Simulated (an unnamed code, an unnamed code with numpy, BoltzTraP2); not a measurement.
## MgO: electron mobility, acoustic against temperature, fitted and tested on a withheld row

System: MgO, 1 Mg and 1 O in the cell, space group P-6m2. Cell as run: a = 2.909, b = 2.909, c = 2.657 Å, angles 90.0, 90.0, 120.0°, 2 atoms. From the study “MgO: polar coupling, polarons and model mobilities”.

Method: DFT PBEsol, scalar-relativistic, plane waves, PAW (unnamed code). Settings shared by all rows: cutoff 420 eV. The relaxation-time mobilities include in-scattering, computed again from the inputs after a first pass without it. The continuum model cannot tell whether a carrier traps itself on a few atoms, as holes do in many halides and oxides. Two models stand side by side: the polaron model dresses the carrier and counts polar modes alone, while the relaxation-time model keeps the bare mass and adds acoustic and impurity scattering, so their mobilities need not agree. Hellwarth's formula also reads low where kT is well under the phonon energy, by about 3kT/2ħω. These are closed-form models on parabolic, isotropic bands, good for trends.

Models at n = N_ionised = 1e16 cm^-3; no intervalley or optical deformation scattering.

The table, with one value held back:

```
temperature (K)  electron mobility, acoustic (cm²/Vs)
            100                                112000
            150                                 61100
            200                                     ?
            300                                 21600
            400                                 14000
            500                                 10000
            700                                  6070
```

What electron mobility, acoustic should the row at temperature = 200 K hold? Fit a suitable law to the other rows.

**Law.** Phonon-limited mobilities often follow a power of the temperature over a limited range, a straight line of ln μ against ln T. Only rows from 200 K up are used. In symbols, ln μ = c0 + c1 ln T, with electron mobility, acoustic in cm²/Vs.

**Fit.** Least squares on 4 rows: the means are 6.11525 for ln T and 9.36215 for ln μ; the sums about the means are Sxx = 0.384441 and Sxy = -0.576076. So c1 = Sxy/Sxx = -1.4985 and c0 = 9.36215 − c1 × 6.11525 = 18.526.

```
temperature (K)    ln T    ln μ  computed      fit  computed − fit
            300  5.7038  9.9804     21600  21565.6            34.4
            400  5.9915  9.5468     14000  14013.0           -13.0
            500  6.2146  9.2103     10000  10030.9           -30.9
            700  6.5511  8.7111      6070   6058.3            11.7
```

The exponent is c1 = -1.5, so μ goes as T^-1.5 over this range. This recovers the T^(−3/2) law that the deformation-potential formula has built in.

**Prediction.** At temperature = 200 K, ln T = 5.2983, the fit gives ln μ = 10.5865, so the law predicts 39596.6 cm²/Vs. The computed value is 39700 cm²/Vs, 103.4 above the prediction (0.3 % of it). The row lies beyond the fitted rows, so this is an extrapolation.

Wall times in the study that this comes from, which may hold more runs than are used here (PBEsol, MgO, 2 atoms), all on 2 threads of Arm Neoverse V2, shared host:

| program | run | k-mesh | cutoff | dense mesh | runs | wall time |
| --- | --- | --- | --- | --- | --- | --- |
| unnamed code | SCF | 9×9×6 | 420 eV | – | 1 | 0.66 s |
| unnamed code | cell relaxation | 9×9×8 | 420 eV | – | 2 | 1.9 to 7.5 s each |
| unnamed code | SCF | 9×9×8 | 420 eV | – | 3 | 0.82 to 11 s each |
| unnamed code | SCF, dense-mesh levels and bands, from a saved state | 9×9×8 | 420 eV | 18×18×18 | 1 | 4.8 s |
| unnamed code | SCF and states at listed k-points, from a saved state | 9×9×8 | 420 eV | – | 1 | 2.6 s |
| BoltzTraP2 | BoltzTraP2 interpolation and integration | – | – | 18×18×18 | 1 | 4.2 s |
| unnamed code | SCF and states at listed k-points | 9×9×8 | 420 eV | – | 4 | 1.2 s each |
| unnamed code | relaxation of atoms and states at listed k-points | 9×9×8 | 420 eV | – | 2 | 2.2 to 5.5 s each |
| unnamed code | DFPT phonons | 9×9×8 | 420 eV | – | 1 | 32 s |

[Launcher and loader lines and one remark on files are left out of these logs.]

[Logs are printed without paths, hosts, clocks, repeated set-up lines and the standing remarks that a program may print on its own settings, such as how far it seeks lower states.]

[Hosts, paths, dates, database ids (printed as entryN), source tags and the programs' standing remarks are cut or masked in the printed files.]
